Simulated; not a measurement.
**Bi_Se in Li2Se (Fm-3m): convergence with the plane-wave cutoff**

Question: how much does the plane-wave cutoff change the (0/−1) level of Bi_Se in Li2Se (Fm-3m), and what does each choice cost? Model: a cell of 48 host atoms with 1 Se taken out and 1 Bi put in.

Method: plane-wave PAW DFT; relaxations with PBE, then single points with PBE, on supercells at fixed charge in a uniform background.

Report form: the programs' logs are mostly left out.

## Step 1: The starting structure

The cell holds 48 atoms: 32 Li, 15 Se and 1 Bi. Cell: a = 10.404 Å, b = 10.404 Å, c = 10.404 Å, α = 109.5°, β = 109.5°, γ = 109.5°. It derives from Li2Se (space group Fm-3m). Nearest the centre at fractional (0.500, 0.250, 0.250): Bi42 at 0.00 Å, Li25 at 2.60 Å, Li22 at 2.60 Å, Li26 at 2.60 Å, Li11 at 2.60 Å, Li10 at 2.60 Å, Li5 at 2.60 Å, Li31 at 2.60 Å. The cell carries charge −1.

Known beforehand: the electronic dielectric constant, 4.40, and the static one, 8.24, computed on the host (DFPT, PBEsol).

The cell's shortest repeat is 10.4 Å.

## Step 2: Relaxing both charge states, PBE

The study needs fixed structures, so each charge is relaxed once, at the zone centre alone, from small random displacements that break the symmetry of the site.

qm1.relax/input.yaml

```yaml
crystal:
  lattice:
    - [-6.00652485, 6.00652485, 6.00652485]
    - [6.00652485, -6.00652485, 6.00652485]
    - [6.00652485, 6.00652485, -6.00652485]
  atoms:
    - { symbol: Li, position: [0.0, 0.0, 0.25] }
    - { symbol: Li, position: [0.0, 0.25, 0.0] }
    - { symbol: Li, position: [0.0, 0.5, 0.75] }
    - { symbol: Li, position: [0.0, 0.75, 0.5] }
    - { symbol: Li, position: [0.25, 0.0, 0.0] }
    - { symbol: Li, position: [0.25, 0.25, 0.75] }
    - { symbol: Li, position: [0.25, 0.5, 0.5] }
    - { symbol: Li, position: [0.25, 0.75, 0.25] }
[... 36 atom lines left out ...]
    - { symbol: Se, position: [0.75, 0.0, 0.25] }
    - { symbol: Se, position: [0.75, 0.25, 0.0] }
    - { symbol: Se, position: [0.75, 0.5, 0.75] }
    - { symbol: Se, position: [0.75, 0.75, 0.5] }
  supercell: [1, 1, 1]
  defects: [{ substitution: { at: 41, symbol: Bi } }]
total_charge: -1
basis:
  ecutwfc: 420
  xc_grid: 2
hamiltonian:
  xc: pbe
  pseudopotentials: { kind: paw, paw: { folder: soft_1 } }
kpoints:
  mp_grid: { grid: [1, 1, 1] }
scf:
  occupations: { method: fixed }
  max_iter: 80
output:
  forces: true
  charged_corrections:
    epsilon: 4.4
    static_epsilon: 8.24
    defect_position: [0.5, 0.25, 0.25]
relax:
  f_tol: 0.02
  max_steps: 60
  random_displacement: { amplitude: 0.05, seed: 6280 }
checkpoint:
  write: "../qm1.relax.run"
  compress: false
  write_wavefunctions: true
  write_every: 100000
```

Launch:

```
$ dft run input.yaml --threads 8 --pin off --max-ram 17899MiB --backend cpu --events-out ev --progress --plain --runs-dir out
```

It took 7.7 s on 8 threads of Intel Xeon at 2.60GHz (Ice Lake), shared host; peak memory 1.1 GiB; 45 s of CPU time.

The steps of the relaxation:

```
step  energy less that of the first step (eV)  largest force component (eV/Å)
   1                                   0.0000                          0.4380
   2                                  -0.1936                          0.2887
   3                                  -0.3636                          0.0191
   4                                  -0.3636                          0.0191
```

The atoms that moved most (Å, from the sites as typed, ahead of the random displacement, the mean shift of all atoms taken out):

```
atom      dx      dy      dz  length
Li22   0.044  -0.041  -0.039   0.072
Li25  -0.043   0.040  -0.041   0.072
 Li5  -0.042  -0.040  -0.042   0.071
Li10   0.039   0.043  -0.040   0.070
Li11   0.041  -0.040   0.040   0.070
Li26  -0.040  -0.039   0.042   0.069
Li14  -0.042   0.039   0.037   0.068
Li31   0.040   0.037   0.040   0.068
```

Neighbours of Bi42 at the end:

```
atom  distance (Å)
 Li5         2.670
Li26         2.670
Li14         2.671
Li22         2.671
Li10         2.671
Li31         2.671
Li11         2.671
Li25         2.671
```

```
charge  moment set (μB)  steps  largest displacement (Å)   time
    −1                0      4                      0.07  7.7 s
     0                1      8                      0.19   34 s
```

The relaxation ends 7.6 meV an atom lower than the displaced start, with a largest force component of 0.019 eV/Å.

## Step 3: First setting: 250 eV

Total energies converge slowly with the cutoff, but a level is a difference between cells with the same atoms, so much of the error should cancel. The host is run again at each cutoff. The single points sample one point at (¼, ¼, ¼).

qm1.e250/input.yaml

```yaml
crystal:
  checkpoint: "../qm1.relax.run"
  host: checkpoint
total_charge: -1
basis:
  ecutwfc: 250
  xc_grid: 2
hamiltonian:
  xc: pbe
  pseudopotentials: { kind: paw, paw: { folder: soft_1 } }
kpoints:
  mp_grid: { grid: [1, 1, 1], shift: [0.25, 0.25, 0.25] }
scf:
  occupations: { method: fixed }
  max_iter: 80
output:
  forces: true
  charged_corrections:
    epsilon: 4.4
    static_epsilon: 8.24
    defect_position: [0.5, 0.25, 0.25]
  eigenvalues: true
checkpoint:
  write: "../qm1.e250.run"
  compress: false
  write_wavefunctions: false
  write_every: 100000
```

Wall time 3.2 s (8 threads); peak memory 0.91 GiB; 19 s of CPU time.

Both charges and the host at this setting go to place-levels, which corrects for the image charge and aligns the potentials.

levels.e250.yaml

```yaml
host:
  run: host.e250.run
  levels_from: { run: edges.e250.run }
states: [qm1.e250.run, q0_M1.e250.run]
geometry_from:
  qm1.e250.run: qm1.relax.run
  q0_M1.e250.run: q0_M1.relax.run
```

Launch:

```
$ dft place-levels levels.e250.yaml -- --threads 8 --pin off --max-ram 17899MiB
```

Elapsed: 0.12 s, on 8 threads.

At this setting the gap is 2.997 eV and (0/−1) lies 1.450 eV above the valence top.

## Step 4: The other settings

In the defect's inputs only the studied keys change. The next input; the others follow the same pattern (350 eV, 420 eV, 500 eV, 600 eV and 750 eV):

qm1.e300/input.yaml, as its differences from qm1.e250/input.yaml of step 3:

```diff
@@ -5,3 +5,3 @@
 basis:
-  ecutwfc: 250
+  ecutwfc: 300
   xc_grid: 2
@@ -23,3 +23,3 @@
 checkpoint:
-  write: "../qm1.e250.run"
+  write: "../qm1.e300.run"
   compress: false
```

## Step 5: Result against cost

Times of the states on 8 threads of Intel Xeon at 2.60GHz (Ice Lake), shared host; the host is run again at each setting:

```
plane-wave cutoff  gap (eV)  (0/−1) above the valence top (eV)  under the conduction bottom (eV)  level less that at 750 eV (meV)  time, both charge states  time, host and placing  peak memory of a state (GiB)
           250 eV     2.997                              1.450                             1.547                               34                     8.8 s                   2.5 s                           1.3
           300 eV     2.985                              1.417                             1.567                                2                      10 s                     3 s                           1.6
           350 eV     2.982                              1.415                             1.567                                0                      12 s                   3.4 s                           1.9
           420 eV     2.981                              1.415                             1.566                                0                      16 s                   4.2 s                           2.3
           500 eV     2.982                              1.415                             1.566                                0                      19 s                     5 s                           2.9
           600 eV     2.981                              1.416                             1.566                                0                      25 s                   6.4 s                           3.7
           750 eV     2.981                              1.415                             1.566                                0                      33 s                   7.7 s                           4.8
```

## Step 6: Results

| Item | Value |
| --- | --- |
| (0/minus 1) level, 250 eV | 1.45 eV |
| (0/minus 1) level, 300 eV | 1.42 eV |
| (0/minus 1) level, 350 eV | 1.42 eV |
| (0/minus 1) level, 420 eV | 1.42 eV |
| (0/minus 1) level, 500 eV | 1.42 eV |
| (0/minus 1) level, 600 eV | 1.42 eV |
| (0/minus 1) level, 750 eV | 1.42 eV |

What this shows: Over the settings in the table the level spans 0.034 eV; from 300 eV on, both the level and its depth under the conduction bottom lie within 0.02 eV of the reference (750 eV, 1.42 eV). The largest miss of the level above the valence top is 34 meV, with 250 eV. The total energy of the charged cell falls by 8.6 eV over the same range, so nearly all of the basis error cancels in the level. Cell and atoms were held and forces were not judged; the files' recommended cutoff is 420 eV. Only the charges −1 and 0 were run, each from one start, so (0/−1) need not be a change between stable states. The program calls the alignment of potentials doubtful in this cell, and the corrections (0.00 and 0.15 eV for the two states) enter the level by their difference, 0.15 eV: its value is uncertain, though the differences between settings are less so. Limits: one k-point off the zone centre stands for the whole zone; PBE makes the gap too small and tends to spread out bound carriers; spin–orbit coupling, which can matter with heavy atoms, is left out.

[Logs are printed without paths, hosts, clocks, repeated set-up lines and the standing remarks that a program may print on its own settings, such as how far it seeks lower states.]

[Hosts, paths, dates, database ids (printed as entryN), source tags and the programs' standing remarks are cut or masked in the printed files.]

[Where a table of states has a column of steps, it counts the stored structures, which are thinned; the runs took as many ionic steps or more.]

[For some hosts the program warned that the k-mesh of the response run may be too coarse for force constants and the static dielectric constant; such warnings are not shown here.]
